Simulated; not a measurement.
# Optical response of a layer of NiS2 (model structure)

Wanted: the polarisability per area and the absorbance of a NiS2 (model structure) sheet. The structure is a model built here, which may or may not match a known phase.

Program: an electronic-structure code. Level of theory: DFT, PBE+U, plane-wave PAW, default files, scalar-relativistic, independent-particle optical response without local fields. Results are calculated unless marked as measured.

## 1. The starting structure

The cell holds 3 atoms: 1 Ni and 2 S. Cell: a = 3.573 Å, b = 3.573 Å, c = 28.647 Å, α = 90.0°, β = 90.0°, γ = 60.0°. All O replaced by S in a single layer of NiO2. Vacuum lies along c. The height across the vacuum is the one that the program set for its solve, not the one typed.

## 2. Relaxation

The structure was built or cut out here, so it is relaxed before any spectrum is computed.

This step: DFT, PBE+U, plane-wave PAW, default files, scalar-relativistic, relaxation.

input.yaml reads:

```yaml
crystal:
  lattice:
    - [3.57323786, 0.0, 0.0]
    - [1.78661893, 3.09451476, 0.0]
    - [0.0, 0.0, 17.90212731]
  atoms:
    - { symbol: Ni, position: [0.33333333, 0.33333333, 0.5], spin: 1.0 }
    - { symbol: S, position: [0.0, 0.0, 0.5676938] }
    - { symbol: S, position: [0.66666667, 0.66666667, 0.4323062] }
  periodic: [true, true, false]
magnetization:
  spin_polarized: true
kpoints:
  mp_grid: { grid: [9, 9, 1] }
scf:
  occupations: { method: fermi_dirac, width: 0.05 }
hamiltonian:
  xc: pbe
  pseudopotentials: { kind: paw }
  hubbard: [{ species: Ni, l: d, u_eff: 6.2 }]
output:
  forces: true
  stress: true
relax:
  f_tol: 0.02
  max_steps: 50
  cell: {}
```

Started as:

```
$ dft run input.yaml --threads 4 --pin off --max-ram 8192MiB --backend cpu --events-out ev --progress --plain --runs-dir out
```

Numbers of over 12 decimals in the logs are rounded to 6 here.

What it wrote:

```text
Warning: crystal.periodic: the lattice vector that does not repeat stood 0.000° off the slab's normal, 17.902 Å along it as the deck builds it. The run solves the slab on a vector along the normal, 28.647 Å long, with every atom where it was (on the deck's vector they left 15.48 Å outside them, and the widest stretch free of ions among them is 1.21 Å). A fractional position that the run reports is one of the run's ce [...]
crystal.periodic: the lattice vector that does not repeat stood 0.000° off the slab's normal, 17.902 Å along it as the deck builds it. The run solves the slab on a vector along the normal, 28.647 Å long, with every atom where it was (on the deck's vector they left 15.48 Å outside them, and the widest stretch free of ions among them is 1.21 Å). A fractional position that the run reports is one of the run's cell, which [...]
Ni: projections on atomic orbitals take those of the free atom [Ne] 3s2 3p6 3d8 4s2, of charge +0.00 (hamiltonian.pseudopotentials.projection_atoms); the dataset's partial waves leave at most 1.6e-6 of an orbital's norm unspanned inside its sphere
S: projections on atomic orbitals take those of the free atom [Ne] 3s2 3p4, of charge +0.00 (hamiltonian.pseudopotentials.projection_atoms); the dataset's partial waves leave at most 1.6e-7 of an orbital's norm unspanned inside its sphere
Engine: dft, x86_64-unknown-linux-gnu
Pseudopotentials: kind: paw
Pseudopotential: Ni, paw, valence charge 18, recommended cutoff 420 eV (normal), Ni.paw
Pseudopotential: S, paw, valence charge 6, recommended cutoff 420 eV (normal), S.paw
Functional definition: PBE
  parameter kappa = 0.804
  parameter beta = 0.066725
  exchange = pbe_x(kappa = kappa, mu = beta*pi^2/3)
  correlation = pbe_c(beta = beta)
Crystal: 3 atoms, lattice volume = 316.767 Å³
Basis set: ecut = 420 eV, 6113 PW (Γ), exchange–correlation on 48×48×384 points (8 copies of the dense FFT grid, shifted against one another)
Bands: 20, of which v1, the nominal top of the filled ones, is band 15 counted from 1 (14 counted from 0)
Symmetry: 12 space group operations
Space group: P-3m1 (ITA 164), of the structure as read, at distance tolerance 6.8e-5 Å
Magnetic group: BNS 164.85 (UNI 1315), of the structure as read, at distance tolerance 6.8e-5 Å
k-points: 12 of 81
Non-local potential: Ni, projectors of the file, l = 0: 3, l = 1: 2, l = 2: 3, l = 3: 1
Non-local potential: S, projectors of the file, l = 0: 2, l = 1: 2, l = 2: 2
PAW form: soft (Blöchl's): semilocal exchange-correlation on the pseudo side does not see the compensation charge
PAW one-centre angular grid: Ni, 590 points (default); XC on 64 Gauss nodes
PAW one-centre angular grid: S, 110 points (default); XC on 64 Gauss nodes
Initial density: superposition of atomic densities (neutral atoms: chi_scale 0, normalization atom)
Starting moments: Σ|m| = 1 μB on 1 of 3 sites
Initial wavefunctions: pseudopotential atomic-orbital guess
Functional: x = pbe(κ = 0.804, μ = 0.219515), c = pbe(β = 0.066725)
SCF iter   1: F=—  HF=-7641.664549 eV  |F-HF|=—  |Δ(HF+E_count)|=         —  Δρ=5.12e-2 (↑1.59e-2 ↓5.12e-2)  dr2=1.36e1  dr2_m=9.97e-1  M=0.119 μB ∫|m|=0.392 μB  β_m=0.30  ethr=3.10e-3  ⟨swp⟩=12.8  Hψ=3885  notcnv=0
preconditioner: auto → none  [metal: Δε(μ)=0.102 eV  Ē_g=9.702 eV  σ=0.050 eV  W_gap=0.46  n_scr=16 (ndim 8)  ℏωp=9.8 eV  f_vac=0.780  D(μ)=2.05/eV (n_scr^D=8)  sad-step TF]
SCF iter   2: F=—  HF=-7641.450143 eV  |F-HF|=—  |Δ(HF+E_count)|=   2.14e-1  Δρ=3.68e-2 (↑3.68e-2 ↓2.48e-2)  dr2=6.70e0  dr2_m=2.13e-1  M=0.006 μB ∫|m|=0.881 μB  β_m=0.30  ethr=3.10e-3  ⟨swp⟩=3.8  Hψ=1397  notcnv=0
SCF iter   3: F=—  HF=-7640.923491 eV  |F-HF|=—  |Δ(HF+E_count)|=   5.27e-1  Δρ=9.48e-3 (↑8.29e-3 ↓9.48e-3)  dr2=1.45e-1  dr2_m=1.17e-1  M=0.006 μB ∫|m|=0.837 μB  β_m=0.30  ethr=3.10e-3  ⟨swp⟩=3.2  Hψ=1348  notcnv=0  defer=4
SCF iter   4: F=—  HF=-7641.016925 eV  |F-HF|=—  |Δ(HF+E_count)|=   9.34e-2  Δρ=6.54e-3 (↑3.46e-3 ↓6.54e-3)  dr2=3.52e-2  dr2_m=5.15e-2  M=0.003 μB ∫|m|=0.869 μB  β_m=0.30  ethr=4.84e-4  ⟨swp⟩=3.4  Hψ=1201  notcnv=0  defer=1
SCF iter   5: F=—  HF=-7641.089343 eV  |F-HF|=—  |Δ(HF+E_count)|=   7.24e-2  Δρ=2.99e-3 (↑2.99e-3 ↓2.90e-3)  dr2=1.77e-2  dr2_m=1.88e-2  M=0.002 μB ∫|m|=0.925 μB  β_m=1.00  ethr=1.17e-4  ⟨swp⟩=2.7  Hψ=880  notcnv=0  defer=1
SCF iter   6: F=—  HF=-7641.135076 eV  |F-HF|=—  |Δ(HF+E_count)|=   4.57e-2  Δρ=1.68e-3 (↑1.68e-3 ↓5.39e-4)  dr2=3.73e-3  dr2_m=3.37e-3  M=0.000 μB ∫|m|=0.995 μB  β_m=1.00  ethr=5.88e-5  ⟨swp⟩=2.8  Hψ=1029  notcnv=0  defer=1
SCF iter   7: F=—  HF=-7641.162316 eV  |F-HF|=—  |Δ(HF+E_count)|=   2.72e-2  Δρ=1.80e-3 (↑2.70e-4 ↓1.80e-3)  dr2=7.24e-3  dr2_m=3.01e-3  M=0.000 μB ∫|m|=1.065 μB  β_m=1.00  ethr=1.24e-5  ⟨swp⟩=2.8  Hψ=1060  notcnv=0  defer=1
SCF iter   8: F=—  HF=-7641.179497 eV  |F-HF|=—  |Δ(HF+E_count)|=   1.72e-2  Δρ=9.46e-4 (↑9.46e-4 ↓7.50e-4)  dr2=1.38e-4  dr2_m=2.07e-3  M=0.000 μB ∫|m|=1.120 μB  β_m=1.00  ethr=1.24e-5  ⟨swp⟩=2.8  Hψ=964  notcnv=0  defer=1
SCF iter   9: F=—  HF=-7641.191529 eV  |F-HF|=—  |Δ(HF+E_count)|=   1.20e-2  Δρ=1.44e-3 (↑5.29e-4 ↓1.44e-3)  dr2=2.64e-3  dr2_m=2.82e-3  M=0.000 μB ∫|m|=1.186 μB  β_m=1.00  ethr=4.60e-7  ⟨swp⟩=3.0  Hψ=1189  notcnv=0  defer=1
SCF iter  10: F=—  HF=-7641.200935 eV  |F-HF|=—  |Δ(HF+E_count)|=   9.41e-3  Δρ=1.12e-3 (↑7.49e-4 ↓1.12e-3)  dr2=4.74e-4  dr2_m=2.53e-3  M=0.000 μB ∫|m|=1.246 μB  β_m=1.00  ethr=4.60e-7  ⟨swp⟩=3.0  Hψ=1070  notcnv=0  defer=1
SCF iter  11: F=—  HF=-7641.209522 eV  |F-HF|=—  |Δ(HF+E_count)|=   8.59e-3  Δρ=1.33e-3 (↑1.33e-3 ↓3.49e-4)  dr2=2.89e-3  dr2_m=2.04e-3  M=0.000 μB ∫|m|=1.299 μB  β_m=1.00  ethr=4.60e-7  ⟨swp⟩=3.2  Hψ=1156  notcnv=0  defer=1
SCF iter  12: F=—  HF=-7641.217270 eV  |F-HF|=—  |Δ(HF+E_count)|=   7.75e-3  Δρ=1.72e-3 (↑4.61e-4 ↓1.72e-3)  dr2=4.99e-3  dr2_m=3.45e-3  M=0.000 μB ∫|m|=1.370 μB  β_m=1.00  ethr=4.60e-7  ⟨swp⟩=3.2  Hψ=1082  notcnv=0  defer=1
SCF iter  13: F=—  HF=-7641.226572 eV  |F-HF|=—  |Δ(HF+E_count)|=   9.30e-3  Δρ=1.99e-3 (↑1.99e-3 ↓7.95e-4)  dr2=2.36e-2  dr2_m=1.10e-3  M=0.000 μB ∫|m|=1.405 μB  β_m=1.00  ethr=4.60e-7  ⟨swp⟩=3.8  Hψ=1337  notcnv=0  defer=1
SCF iter  14: F=—  HF=-7641.233474 eV  |F-HF|=—  |Δ(HF+E_count)|=   6.90e-3  Δρ=2.60e-3 (↑9.09e-5 ↓2.60e-3)  dr2=2.11e-2  dr2_m=4.90e-3  M=0.000 μB ∫|m|=1.490 μB  β_m=1.00  ethr=4.60e-7  ⟨swp⟩=3.9  Hψ=1392  notcnv=0  defer=1
SCF iter  15: F=—  HF=-7641.245049 eV  |F-HF|=—  |Δ(HF+E_count)|=   1.16e-2  Δρ=3.61e-3 (↑1.16e-3 ↓3.61e-3)  dr2=7.02e-2  dr2_m=4.38e-3  M=0.000 μB ∫|m|=1.573 μB  β_m=1.00  ethr=4.60e-7  ⟨swp⟩=2.8  Hψ=1023  notcnv=0  defer=1
[...]
SCF iter  13: F=—  HF=-7641.541942 eV  |F-HF|=—  |Δ(HF+E_count)|=   1.77e-4  Δρ=4.53e-4 (↑6.90e-5 ↓4.53e-4)  dr2=9.35e-4  dr2_m=1.22e-4  M=0.001 μB ∫|m|=0.462 μB  β_m=0.13  ethr=6.86e-8  ⟨swp⟩=4.2  Hψ=1253  notcnv=0  defer=2
SCF iter  14: F=—  HF=-7641.542107 eV  |F-HF|=—  |Δ(HF+E_count)|=   1.65e-4  Δρ=1.47e-4 (↑1.45e-4 ↓1.47e-4)  dr2=4.82e-6  dr2_m=5.20e-5  M=0.001 μB ∫|m|=0.432 μB  β_m=0.38  ethr=6.86e-8  ⟨swp⟩=3.2  Hψ=1085  notcnv=0  defer=2
SCF iter  15: F=—  HF=-7641.543206 eV  |F-HF|=—  |Δ(HF+E_count)|=   1.10e-3  Δρ=1.25e-4 (↑1.25e-4 ↓6.68e-5)  dr2=3.52e-5  dr2_m=2.00e-5  M=0.001 μB ∫|m|=0.294 μB  β_m=0.66  ethr=1.61e-8  ⟨swp⟩=5.8  Hψ=1773  notcnv=0  defer=2
SCF iter  16: F=—  HF=-7641.543798 eV  |F-HF|=—  |Δ(HF+E_count)|=   5.92e-4  Δρ=1.28e-4 (↑1.28e-4 ↓6.25e-5)  dr2=8.96e-5  dr2_m=7.08e-6  M=0.001 μB ∫|m|=0.164 μB  β_m=0.77  ethr=1.61e-8  ⟨swp⟩=5.5  Hψ=1767  notcnv=0  defer=2
SCF iter  17: F=—  HF=-7641.544005 eV  |F-HF|=—  |Δ(HF+E_count)|=   2.08e-4  Δρ=7.34e-5 (↑7.34e-5 ↓3.76e-5)  dr2=3.24e-5  dr2_m=1.32e-6  M=0.000 μB ∫|m|=0.066 μB  β_m=0.80  ethr=1.61e-8  ⟨swp⟩=5.0  Hψ=1612  notcnv=0  defer=2
SCF iter  18: F=—  HF=-7641.544041 eV  |F-HF|=—  |Δ(HF+E_count)|=   3.58e-5  Δρ=5.55e-5 (↑5.55e-5 ↓4.28e-5)  dr2=2.39e-5  dr2_m=1.54e-7  M=0.000 μB ∫|m|=0.022 μB  β_m=0.87  ethr=1.61e-8  ⟨swp⟩=3.8  Hψ=1249  notcnv=0  defer=2
SCF iter  19: F=—  HF=-7641.544043 eV  |F-HF|=—  |Δ(HF+E_count)|=   2.07e-6  Δρ=8.41e-6 (↑5.50e-6 ↓8.41e-6)  dr2=4.32e-7  dr2_m=1.35e-8  M=-0.000 μB ∫|m|=0.007 μB  β_m=0.91  ethr=1.61e-8  ⟨swp⟩=3.8  Hψ=1158  notcnv=0  defer=2
SCF iter  20: F=—  HF=-7641.544044 eV  |F-HF|=—  |Δ(HF+E_count)|=   3.63e-7  Δρ=8.96e-6 (↑8.96e-6 ↓6.81e-6)  dr2=6.14e-7  dr2_m=3.13e-9  M=-0.000 μB ∫|m|=0.003 μB  β_m=0.91  ethr=1.44e-9  ⟨swp⟩=3.0  Hψ=1039  notcnv=0  defer=2
iter 21 did not close the SCF: its close was put off for a magnetic moment that had not settled (scf_convergence_deferred on its scf_iter line)
SCF iter  21: F=-7641.544044 eV  HF=-7641.544044 eV  |F-HF|=6.80e-9  |Δ(HF+E_count)|=   2.83e-8  Δρ=1.15e-6 (↑1.15e-6 ↓6.47e-7)  dr2=9.49e-9  dr2_m=2.52e-10  M=-0.000 μB ∫|m|=0.000 μB  β_m=0.96  ethr=3.33e-10  ⟨swp⟩=1.9  Hψ=1637  notcnv=0
iter 22 did not close the SCF: its close was put off for a magnetic moment that had not settled (scf_convergence_deferred on its scf_iter line)
SCF iter  22: F=-7641.544044 eV  HF=-7641.544044 eV  |F-HF|=9.19e-10  |Δ(HF+E_count)|=  8.20e-10  Δρ=5.58e-7 (↑2.35e-7 ↓5.58e-7)  dr2=1.03e-9  dr2_m=1.08e-10  M=0.000 μB ∫|m|=0.000 μB  β_m=0.80  ethr=3.16e-11  ⟨swp⟩=1.2  Hψ=1800  notcnv=0
SCF iter  23: F=-7641.544044 eV  HF=-7641.544044 eV  |F-HF|=4.10e-10  |Δ(HF+E_count)|=   1.93e-9  Δρ=2.66e-7 (↑2.66e-7 ↓2.21e-7)  dr2=5.97e-10  dr2_m=1.06e-11  M=-0.000 μB ∫|m|=0.000 μB  ethr=3.43e-12  ⟨swp⟩=1.1  Hψ=1855  notcnv=0
SCF 1 converged in 23 iterations: F = -7641.544044 eV  dr2 = 5.97e-10
Initial density: read from a saved state, or passed on in memory by an earlier SCF of this step, an earlier step, the calling program or the single point that the run made first
Initial wavefunctions: those read from a saved state, or passed on in memory by an earlier step or the calling program
iter 1 solved again at ethr=1.99e-12 eV; its pass at ethr=3.33e-6 eV (dr2=5.97e-10 eV) is discarded
SCF iter   1: F=—  HF=-7641.544044 eV  |F-HF|=—  |Δ(HF+E_count)|=         —  Δρ=2.65e-7 (↑2.65e-7 ↓2.22e-7)  dr2=5.97e-10  dr2_m=1.02e-11  M=-0.000 μB ∫|m|=0.000 μB  ethr=1.99e-12  ⟨swp⟩=1.6  Hψ=3543  notcnv=0
preconditioner: auto → none  [insulator: Δε(μ)=0.453 eV  Ē_g=9.883 eV  σ=0.050 eV  W_gap=0.97  n_scr=16 (ndim 8)  ℏωp=10.5 eV  f_vac=0.786  D(μ)=0.04/eV (n_scr^D=0)  ε∞_Penn≈2.1]
SCF iter   2: F=—  HF=-7641.546784 eV  |F-HF|=—  |Δ(HF+E_count)|=   2.74e-3  Δρ=4.03e-3 (↑3.24e-3 ↓4.03e-3)  dr2=1.28e-1  dr2_m=9.61e-4  M=0.003 μB ∫|m|=0.813 μB  ethr=3.33e-6  ⟨swp⟩=1.2  Hψ=3669  notcnv=0
SCF iter   3: F=—  HF=-7641.538218 eV  |F-HF|=—  |Δ(HF+E_count)|=   8.57e-3  Δρ=7.47e-4 (↑7.47e-4 ↓1.95e-4)  dr2=7.70e-4  dr2_m=4.45e-4  M=0.001 μB ∫|m|=0.709 μB  ethr=3.33e-6  ⟨swp⟩=1.2  Hψ=1825  notcnv=0
SCF iter   4: F=—  HF=-7641.544014 eV  |F-HF|=—  |Δ(HF+E_count)|=   5.80e-3  Δρ=6.42e-5 (↑6.42e-5 ↓2.62e-5)  dr2=1.82e-5  dr2_m=1.12e-6  M=0.000 μB ∫|m|=0.058 μB  ethr=3.33e-6  ⟨swp⟩=1.0  Hψ=1231  notcnv=0
iter 1 solved again at ethr=1.99e-12 eV; its pass at ethr=3.33e-6 eV (dr2=5.97e-10 eV) is discarded
SCF iter   1: F=—  HF=-7641.544044 eV  |F-HF|=—  |Δ(HF+E_count)|=         —  Δρ=2.65e-7 (↑2.65e-7 ↓2.22e-7)  dr2=5.97e-10  dr2_m=1.02e-11  M=-0.000 μB ∫|m|=0.000 μB  ethr=1.99e-12  ⟨swp⟩=1.6  Hψ=3543  notcnv=0
SCF iter   2: F=—  HF=-7643.005774 eV  |F-HF|=—  |Δ(HF+E_count)|=    1.46e0  Δρ=4.64e-2 (↑2.66e-2 ↓4.64e-2)  dr2=1.26e1  dr2_m=2.66e-1  M=0.024 μB ∫|m|=0.896 μB  ethr=3.33e-6  ⟨swp⟩=1.6  Hψ=4824  notcnv=0
SCF iter   3: F=—  HF=-7641.543010 eV  |F-HF|=—  |Δ(HF+E_count)|=    1.46e0  Δρ=9.22e-3 (↑3.02e-3 ↓9.22e-3)  dr2=3.95e-1  dr2_m=2.51e-2  M=0.003 μB ∫|m|=1.314 μB  ethr=7.84e-6  ⟨swp⟩=1.3  Hψ=2335  notcnv=0
SCF iter   4: F=—  HF=-7641.538527 eV  |F-HF|=—  |Δ(HF+E_count)|=   4.48e-3  Δρ=6.42e-4 (↑6.42e-4 ↓2.72e-4)  dr2=9.38e-4  dr2_m=4.41e-4  M=0.001 μB ∫|m|=0.699 μB  ethr=3.33e-6  ⟨swp⟩=1.4  Hψ=2157  notcnv=0
SCF iter   5: F=—  HF=-7641.543866 eV  |F-HF|=—  |Δ(HF+E_count)|=   5.34e-3  Δρ=1.23e-4 (↑6.50e-5 ↓1.23e-4)  dr2=2.28e-5  dr2_m=1.46e-5  M=0.001 μB ∫|m|=0.135 μB  ethr=3.33e-6  ⟨swp⟩=1.8  Hψ=1764  notcnv=0
SCF converged after 8 iterations
Magnetization: 0.0000 μB (15.0000 up, 15.0000 down)
Absolute magnetization: 0.0002 μB (∫|ρ↑−ρ↓|, with the PAW one-centre terms)
Spin contamination: 0.0000 ħ² per cell (⟨S²⟩ above its minimum at these occupations)
Per-site moments (μB) at R_I (Å): [(9.502909323925439e-5, 0.933208), (-3.032892859584696e-5, 0.933208), (-3.032892859564889e-5, 0.933208)]
Free energy (F): -7641.544044 eV
Harris-Foulkes:  -7641.544044 eV  (|F-HF|=2.82e-11)
Internal energy: -7641.543387 eV  (E = F + TS)
E sigma→0 (E₀):  -7641.543716 eV
Entropy (-TS):   -0.000656 eV (-0.219 meV/atom)
Fermi energy:    -5.549286 eV
--- Per-component energies (eV) ---
  E_band       = -874.896187
  E_kinetic    = 494.687029
  E_local      = -56494.725449  (includes V_loc(G=0)·N_el)
  E_nonlocal   = 693.150913
  E_hartree    = 27635.193542
  E_xc         = -277.937100
  E_vxc        = -282.804385  (∫ρ·V_xc dr)
  E_hubbard    = 2.903677  (on-site DFT+U / exact-exchange correction)
  E_vhub       = -21.138570  (the Hubbard potential's part of the band-sum identity)
  E_paw        = -2830.000984  (= ΣΔE_a)
  E_vpaw       = -534.452998  (= ΣTr[D̂ρ^β])
  E_aug_tail   = 0.000493  (compensation charges beyond the density's cutoff)
  E_ewald      = 23135.184493
  E_smearing   = -0.000656  (= −TS)
  E_closure    = 0.000000  (closes the sum)
  Σ components = -7641.544044   (vs F -7641.544044, Δ=0.00e0)
--- Forces (eV/Å), atoms counted from 1 ---
  atom   1  Ni     0.00000000    -0.00000000     0.00000000
  atom   2  S     -0.00000000    -0.00000000     0.00569891
  atom   3  S     -0.00000000     0.00000000    -0.00569891
  max |Σ_I F_I| component: 4.63e-18 eV/Å
--- 2D stress c σ (N/m, compression-positive) ---
       -0.014380      -0.000000      -0.000000
       -0.000000      -0.014380       0.000000
       -0.000000       0.000000      -0.000000
  P = ½ c Tr σ = -0.0144 N/m
--- Relaxed structure (6 steps of the walk, 6 accepted, 1 SCFs on fresh bases) ---
  F+E_penalty+E_count = -7641.54404366 eV   max|allowed force component| = 5.699e-3 eV/Å   (the final SCF, on the basis selected at the relaxed cell)
  cell:  # Å, volume = 277.6695 Å³
    - [3.345459, 0.0, 0]
    - [1.672730, 2.897253, 0]
    - [0, 0, 28.647452]
  atoms:
    - { symbol: Ni, position: [0.333333, 0.333333, 0.312456] }
    - { symbol: S, position: [-7.038712579752631e-19, 0, 0.353572] }
    - { symbol: S, position: [0.666667, 0.666667, 0.271339] }
```

Run time: 42 s. Hardware: 4 threads of Intel Xeon Platinum 8488C (Sapphire Rapids), shared host; peak memory 0.84 GiB.

With the open boundary the program solves in a cell lengthened to 28.6 Å along the normal; volumes below are of that cell.

Relaxation path:

```
step  energy less that of the first step (eV)  largest force component (eV/Å)  volume (Å³)
   1                                   0.0000                          0.6779       316.77
   2                                  -0.1090                          0.3715       307.71
   3                                  -0.2221                          0.3715       278.29
   4                                  -0.2330                          0.1024       278.35
   5                                  -0.2341                          0.0040       276.98
   6                                  -0.2341                          0.0054       277.67
  7*                                  -0.2330                          0.0057       277.67
  7*                                  -0.2330                          0.0057       277.67
```

Relaxation steps marked * repeat the geometry before them on a plane-wave basis chosen anew for their cell, so energy and pressure can jump there.

Forces are held to the 12 operations that the run works with; a distortion that breaks them can't arise in this run.

```
cell as run  before  after  change
      a (Å)   3.573  3.345  -6.4 %
      b (Å)   3.573  3.345  -6.4 %
```

The atoms that moved most (Å, along periodic axes as changes of fractional coordinates times the final cell, across vacuum about the mean position):

| atom | dx | dy | dz | length |
| --- | --- | --- | --- | --- |
| S2 | 0.000 | 0.000 | -0.034 | 0.034 |
| S3 | 0.000 | 0.000 | 0.034 | 0.034 |

Final coordinates:

```xyz
3
Lattice="3.3455 0.0000 0.0000 1.6727 2.8973 0.0000 0.0000 0.0000 28.6475" Properties=species:S:1:pos:R:3
Ni    1.6727    0.9658    8.9511
S     0.0000    0.0000   10.1289
S     3.3455    1.9315    7.7732
```

The relaxation ends with a largest force component of 0.0057 eV/Å. No moment survives the cycle: this start ends non-magnetic.

(Continued in part 2 of 2.)

[Logs are printed without paths, hosts, clocks, repeated set-up lines and the standing remarks that a program may print on its own settings, such as how far it seeks lower states.]

[Hosts, paths, dates, database ids (printed as entryN), source tags and the programs' standing remarks are cut or masked in the printed files.]
